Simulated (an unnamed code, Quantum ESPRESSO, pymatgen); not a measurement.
# How much do settings and programs move the PBE cell of LiNbO3?, part 2 of 2

The experiment: a structure determination of LiNbO3 (doi:10.1107/S0108768193012820, 1994; from the Crystallography Open Database) gives coordinates of symmetry R3c and, in the standard setting, a = 5.1513 Å, c = 13.8654 Å, at 300 K. Of 4 other database entries left by a screen for date, conditions and known doubts (one for each paper, copies merged, outliers from papers on other subjects dropped), 4 agree within 0.3 % on the edges; their volumes differ by -0.6 to 0.0 %. The database also has entries of this formula in R-3c and R-3, which weren't examined. The runs start from another database entry of the same phase, not among these (a = 5.1516 Å, c = 13.8690 Å). The calculations give a static lattice, without the thermal and zero-point expansion that the measured cell holds, so a cell somewhat smaller than measured can be the better one. Before PBE is judged against this, how far do numerical settings and the program move its result?

Plane-wave DFT relaxations.

So far. Step 4 (PBE, cutoff 600 eV): PBE, cutoff 600 eV: volume error +2.6 %, against +2.6 % for PBE; the edges move by 0.00 % at most. Step 5 (PBE, k-mesh 8×8×8): PBE, k-mesh 8×8×8: volume error +2.6 %, against +2.6 % for PBE; the edges move by 0.00 % at most.

## 6. PBE, smearing 0.01 eV

Level of this step: DFT, PBE, plane waves, PAW files of the set soft_1, scalar-relativistic, no spin, cell and ions relaxed at zero pressure, no thermal or zero-point expansion; PAW set soft_1 (unnamed code).

This run takes the base input with another smearing width, since occupation smearing acts like an electronic temperature.

The input, input.yaml:

```yaml
crystal:
  lattice:
    - [2.5758, 1.4871388234, 4.623]
    - [-2.5758, 1.4871388234, 4.623]
    - [0.0, -2.9742776468, 4.623]
  atoms:
    - { symbol: Li, position: [0.2815, 0.2815, 0.2815] }
    - { symbol: Li, position: [0.7815, 0.7815, 0.7815] }
    - { symbol: Nb, position: [5.5e-05, 5.5e-05, 5.5e-05] }
    - { symbol: Nb, position: [0.500055, 0.500055, 0.500055] }
    - { symbol: O, position: [0.11231, 0.35836, 0.71959] }
    - { symbol: O, position: [0.71959, 0.11231, 0.35836] }
    - { symbol: O, position: [0.35836, 0.71959, 0.11231] }
    - { symbol: O, position: [0.21959, 0.85836, 0.61231] }
    - { symbol: O, position: [0.85836, 0.61231, 0.21959] }
    - { symbol: O, position: [0.61231, 0.21959, 0.85836] }
kpoints:
  mp_grid: { grid: [6, 6, 6] }
scf:
  occupations: { method: fermi_dirac, width: 0.01 }
hamiltonian:
  xc: pbe
  pseudopotentials: { kind: paw, paw: { folder: soft_1 } }
relax:
  f_tol: 0.01
  max_steps: 60
  cell: { stress_tol: 0.02 }
output:
  forces: true
  stress: true
```

On the command line:

```sh
$ dft run input.yaml --threads 8 --pin off --max-ram 16384MiB --backend cpu --events-out ev --progress --plain --runs-dir out
```

Numbers of over 12 decimals in the logs are rounded to 6 here.

The program printed:

```text
[...]
Crystal: 10 atoms, lattice volume = 106.252 Å³
Basis set: ecut = 420 eV, 2091 PW (Γ), exchange–correlation on 80×80×80 points (8 copies of the dense FFT grid, shifted against one another)
Bands: 44, of which v1, the nominal top of the filled ones, is band 34 counted from 1 (33 counted from 0)
Symmetry: 6 space group operations
[...]
- { symbol: Nb, position: [0.000504556, 0.000504556, 0.000504556] }
    - { symbol: Nb, position: [0.500505, 0.500505, 0.500505] }
    - { symbol: O, position: [0.110432, 0.358122, 0.721120] }
    - { symbol: O, position: [0.721120, 0.110432, 0.358122] }
    - { symbol: O, position: [0.358122, 0.721120, 0.110432] }
    - { symbol: O, position: [0.221120, 0.858122, 0.610432] }
    - { symbol: O, position: [0.858122, 0.610432, 0.221120] }
    - { symbol: O, position: [0.610432, 0.221120, 0.858122] }
[key lines of the parts left out:]
SCF converged after 6 iterations
Free energy (F): -12929.567849 eV
Fermi energy:    8.685583 eV
P = ⅓ Tr σ = -0.0010 GPa (-0.010 kbar)
```

Run time: 15 s. Hardware: 8 threads of Arm Neoverse V2, shared host; peak memory 0.54 GiB; 1.8 min of CPU time.

Conventional cell: a = 5.1898 Å (+0.75 %), c = 14.0161 Å (+1.09 %); volume 10.898 Å³ an atom.

PBE, smearing 0.01 eV: volume error +2.6 %, against +2.6 % for PBE; the edges move by 0.00 % at most, and across a gap the smearing has little to act on.

## 7. PBE (QE, GBRV)

Another program, Quantum ESPRESSO, with other potentials tests how much of the PBE result belongs to the implementation.

The input, pw.in:

```
&control
  calculation = 'vc-relax'
  pseudo_dir = './'
  outdir = './tmp'
  disk_io = 'none'
  tstress = .true.
  tprnfor = .true.
  forc_conv_thr = 3.89e-04
  etot_conv_thr = 1.0e-4
  nstep = 60
/
&system
  ibrav = 0
  nat = 10
  ntyp = 3
  ecutwfc = 40
  ecutrho = 240
  occupations = 'smearing'
  smearing = 'fd'
  degauss = 0.00367
/
&electrons
  conv_thr = 5.0e-08
  mixing_beta = 0.4
  electron_maxstep = 120
/
&ions
/
&cell
  press_conv_thr = 0.15
/
ATOMIC_SPECIES
  Li 6.940 li_pbe_v1.4.uspp.F.UPF
  Nb 92.906 nb_pbe_v1.uspp.F.UPF
  O 15.999 o_pbe_v1.2.uspp.F.UPF
CELL_PARAMETERS angstrom
  2.57580000 1.48713882 4.62300000
  -2.57580000 1.48713882 4.62300000
  0.00000000 -2.97427765 4.62300000
ATOMIC_POSITIONS crystal
  Li 0.28150000 0.28150000 0.28150000
  Li 0.78150000 0.78150000 0.78150000
  Nb 0.00005500 0.00005500 0.00005500
  Nb 0.50005500 0.50005500 0.50005500
  O 0.11231000 0.35836000 0.71959000
  O 0.71959000 0.11231000 0.35836000
  O 0.35836000 0.71959000 0.11231000
  O 0.21959000 0.85836000 0.61231000
  O 0.85836000 0.61231000 0.21959000
  O 0.61231000 0.21959000 0.85836000
K_POINTS automatic
  6 6 6 0 0 0
```

On the command line:

```sh
$ OMP_NUM_THREADS=1 mpirun -n 8 pw.x -nk 8 -in pw.in > pw.x.log
```

The program printed:

```text
Program PWSCF v.7.5 starts

     This program is part of the open-source Quantum ESPRESSO suite
     for quantum simulation of materials; please cite
         "P. Giannozzi et al., J. Phys.:Condens. Matter 21 395502 (2009);
         "P. Giannozzi et al., J. Phys.:Condens. Matter 29 465901 (2017);
         "P. Giannozzi et al., J. Chem. Phys. 152 154105 (2020);
          URL
     in publications or presentations arising from this work. More details at

[...]
-0.00000000   0.00000217   0.00000000           -0.00        0.32        0.00
  -0.00000000   0.00000000   0.00000238           -0.00        0.00        0.35

     Message from routine punch:
     Nothing written, as per user request (disk_io='none')

     [... timings left out ...]
=------------------------------------------------------------------------------=
   JOB DONE.
=------------------------------------------------------------------------------=
[key lines of the parts left out:]
!    total energy              =    -459.63115220 Ry
the Fermi energy is     8.4619 ev
convergence has been achieved in  13 iterations
```

Conventional cell: a = 5.1912 Å (+0.77 %), c = 14.0169 Å (+1.09 %); volume 10.904 Å³ an atom.

PBE (QE, GBRV): volume error +2.7 %, against +2.6 % for PBE; the edges move by 0.03 % at most.

## 8. PBE (QE, GBRV), cutoff 200 eV

The next run changes the settings shown in the input.

Edit pw.in of step 7 so:

```diff
@@ -9,3 +9,3 @@
   etot_conv_thr = 1.0e-4
-  nstep = 60
+  nstep = 30
 /
@@ -15,4 +15,4 @@
   ntyp = 3
-  ecutwfc = 40
-  ecutrho = 240
+  ecutwfc = 14.7
+  ecutrho = 88.2
   occupations = 'smearing'
```

The program printed:

```text
[banner, memory and clock lines left out]
Program PWSCF v.7.5 starts

          URL

     Message from routine setup:
     using ibrav=0 with symmetry is DISCOURAGED, use correct ibrav instead

     G-vector sticks info

     bravais-lattice index     =            0
     lattice parameter (alat)  =      10.3881  a.u.
     unit-cell volume          =     717.0268 (a.u.)^3
     number of atoms/cell      =           10
     number of atomic types    =            3
     number of electrons       =        68.00
     number of Kohn-Sham states=           41
     kinetic-energy cutoff     =      14.7000  Ry
     charge density cutoff     =      88.2000  Ry
     scf convergence threshold =      5.0E-08
     mixing beta               =       0.4000
     number of iterations used =            8  plain     mixing
     energy convergence thresh.=      1.0E-04
     force convergence thresh. =      3.9E-04
     press convergence thresh. =      1.5E-01
     Exchange-correlation= SLA  PW   PBE  PBE
                           (   1   4   3   4   0   0   0)
     nstep                     =           30

     celldm(1)=  10.388073  celldm(2)=   0.000000  celldm(3)=   0.000000
     celldm(4)=   0.000000  celldm(5)=   0.000000  celldm(6)=   0.000000

     crystal axes: (cart. coord. in units of alat)
               a(1) = (   0.468572   0.270530   0.840984 )
               a(2) = (  -0.468572   0.270530   0.840984 )
               a(3) = (   0.000000  -0.541060   0.840984 )

     reciprocal axes: (cart. coord. in units 2 pi/alat)
               b(1) = (  1.067073  0.616075  0.396361 )
               b(2) = ( -1.067073  0.616075  0.396361 )
               b(3) = (  0.000000 -1.232149  0.396361 )

     PseudoPot. # 1 for Li read from file:
     ./li_pbe_v1.4.uspp.F.UPF
     Pseudo is Ultrasoft, Zval =  3.0
     Generated by new atomic code, or converted to UPF format
     Using radial grid of  751 points,  5 beta functions with:
                l(1) =   0
                l(2) =   0
                l(3) =   0
[...]
Q(r) pseudized with 10 coefficients,  rinner =    1.150   1.150   1.150

     PseudoPot. # 2 for Nb read from file:
     ./nb_pbe_v1.uspp.F.UPF
     Pseudo is Ultrasoft + core correction, Zval = 13.0
     Generated by new atomic code, or converted to UPF format
     Using radial grid of  887 points,  6 beta functions with:
[...]
Q(r) pseudized with  6 coefficients,  rinner =    1.000   1.000   1.000
                                                       1.000   1.000

     PseudoPot. # 3 for O  read from file:
     ./o_pbe_v1.2.uspp.F.UPF
     Pseudo is Ultrasoft + core correction, Zval =  6.0
     Generated by new atomic code, or converted to UPF format
[...]
atomic species   valence    mass     pseudopotential
     Li                3.00     6.94000     Li( 1.00)
     Nb               13.00    92.90600     Nb( 1.00)
     O                 6.00    15.99900     O ( 1.00)

      6 Sym. Ops. (no inversion) found ( 3 have fractional translation)

   Cartesian axes

     site n.     atom                  positions (alat units)
         1        Li     tau(   1) = (   0.0000000  -0.0000000   0.5864039  )
         2        Li     tau(   2) = (   0.0000000  -0.0000000   1.5817871  )
         3        Nb     tau(   3) = (   0.0000000  -0.0000000   0.0633975  )
         4        Nb     tau(   4) = (   0.0000000  -0.0000000   1.0587806  )
[...]
9        O      tau(   9) = (   0.1612941   0.2837479   1.0918739  )
        10        O      tau(  10) = (   0.1650859  -0.2815587   1.0918739  )

     number of k points=    32  Fermi-Dirac smearing, width (Ry)=  0.0037
     [... k-point list left out ...]

     Dense  grid:     5829 G-vectors     FFT dimensions: (  30,  30,  30)

     Smooth grid:     3149 G-vectors     FFT dimensions: (  24,  24,  24)

     Check: negative core charge=   -0.000288

     Initial potential from superposition of free atoms

     starting charge      67.0930, renormalised to      68.0000
     Starting wfcs are   60 randomized atomic wfcs

     Self-consistent Calculation

[...]
total energy              =    -452.60168874 Ry
[...]
iteration # 11     ecut=    14.70 Ry     beta= 0.40
     Davidson diagonalization with overlap
     ethr =  9.41E-12,  avg # of iterations =  2.1

     total energy              =    -452.60168888 Ry
     estimated scf accuracy    <          5.2E-10 Ry

     iteration # 12     ecut=    14.70 Ry     beta= 0.40
     Davidson diagonalization with overlap
     ethr =  7.61E-13,  avg # of iterations =  2.0

     End of self-consistent calculation
     [... eigenvalues left out ...]
     the Fermi energy is    20.4017 ev

!    total energy              =    -452.60168896 Ry
     estimated scf accuracy    <          7.9E-11 Ry
     smearing contrib. (-TS)   =      -0.00000000 Ry
     internal energy E=F+TS    =    -452.60168896 Ry

     The total energy is F=E-TS. E is the sum of the following terms:
     one-electron contribution =      11.67716934 Ry
     hartree contribution      =      50.05635937 Ry
     xc contribution           =     -88.65925041 Ry
     ewald contribution        =    -425.67596727 Ry

     convergence has been achieved in  12 iterations

     Forces acting on atoms (cartesian axes, Ry/au):

[...]
atom    9 type  3   force =     0.04833748    0.08565062    0.00785850
     atom   10 type  3   force =     0.05000687   -0.08468680    0.00785850

     Total force =     0.244028     Total SCF correction =     0.000011

     Computing stress (Cartesian axis) and pressure

          total   stress  (Ry/bohr**3)                   (kbar)     P=    -3565.09
[...]
-0.00000000  -0.02332435  -0.00000000           -0.00    -3431.13       -0.00
   0.00000000  -0.00000000  -0.02605627            0.00       -0.00    -3833.01

     Message from routine punch:
     Nothing written, as per user request (disk_io='none')

     [... timings left out ...]
```

The run finished. A setting was moved off its sound value on purpose, so it serves as a test and not as the result.

The fault put into the input: cutoff far too low for these potentials (ecut = 200).

Cell at the end: a = 4.418 Å, c = 10.944 Å, against 5.190, 14.016 Å for PBE. The last line of defence is the pressure on a fresh basis, -357 GPa where zero was asked.

An incomplete basis adds a spurious (Pulay) stress, which drives the cell away from its true size. The cure is the recommended cutoff or more.

## 9. Side by side

```tsv
run	Δa (%)	Δc (%)	c/a	ΔV (%)	largest atom shift from the start (Å)	wall time
PBE	+0.75	+1.09	2.7007	+2.6	0.009	17 s
PBE, cutoff 300 eV	+0.70	+1.22	2.7055	+2.6	0.013	23 s
PBE, cutoff 600 eV	+0.75	+1.09	2.7008	+2.6	0.009	16 s
PBE, k-mesh 8×8×8	+0.75	+1.09	2.7007	+2.6	0.009	29 s
PBE, smearing 0.01 eV	+0.75	+1.09	2.7007	+2.6	0.009	15 s
PBE (QE, GBRV)	+0.77	+1.09	2.7001	+2.7	0.009	–
```

The measured c/a is 2.6916. Shifts are changes of fractional coordinates times the final cell. The unnamed code times are on 8 threads of Arm Neoverse V2, shared host.

## 10. Outcome

| Property | Result |
| --- | --- |
| measured volume | 10.621 Å³ an atom |
| PBE, base settings | 10.898 Å³ an atom (+2.6 %) |
| range over the runs of the table | +2.6 to +2.7 % |

In words: Among the runs of the table, settings and programs move the PBE volume by 0.1 points at most (PBE (QE, GBRV)) and single edges by 0.13 %, against a volume error of +2.6 % in the base run. A denser mesh and a higher cutoff move no edge by more than 0.01 %. Across programs and their potentials the volume differs by +0.1 points (PBE (QE, GBRV)); their own cutoffs and meshes weren't tested, so this compares set-ups and not programs. Thermal and zero-point motion add to the measured volume, from a few tenths of a percent in stiff or open networks to a few percent in soft salts, soft metals and crystals of the lightest elements. A static lattice lacks it, so the fair target lies below the measured volume, by an amount that wasn't calculated. The other entries differ from the reference by up to 0.6 % in volume. Entries of lower symmetry may be the phase that is stable on cooling, which a static calculation would prefer. The series held 17 more runs that this account leaves out, of which 5 used unsound settings on purpose. Their results may lie outside the ranges given here.

[Logs are printed without paths, hosts, clocks, repeated set-up lines and the standing remarks that a program may print on its own settings, such as how far it seeks lower states.]

[Hosts, paths, dates, database ids (printed as entryN), source tags and the programs' standing remarks are cut or masked in the printed files.]

[Quantum ESPRESSO's closing line is left out.]
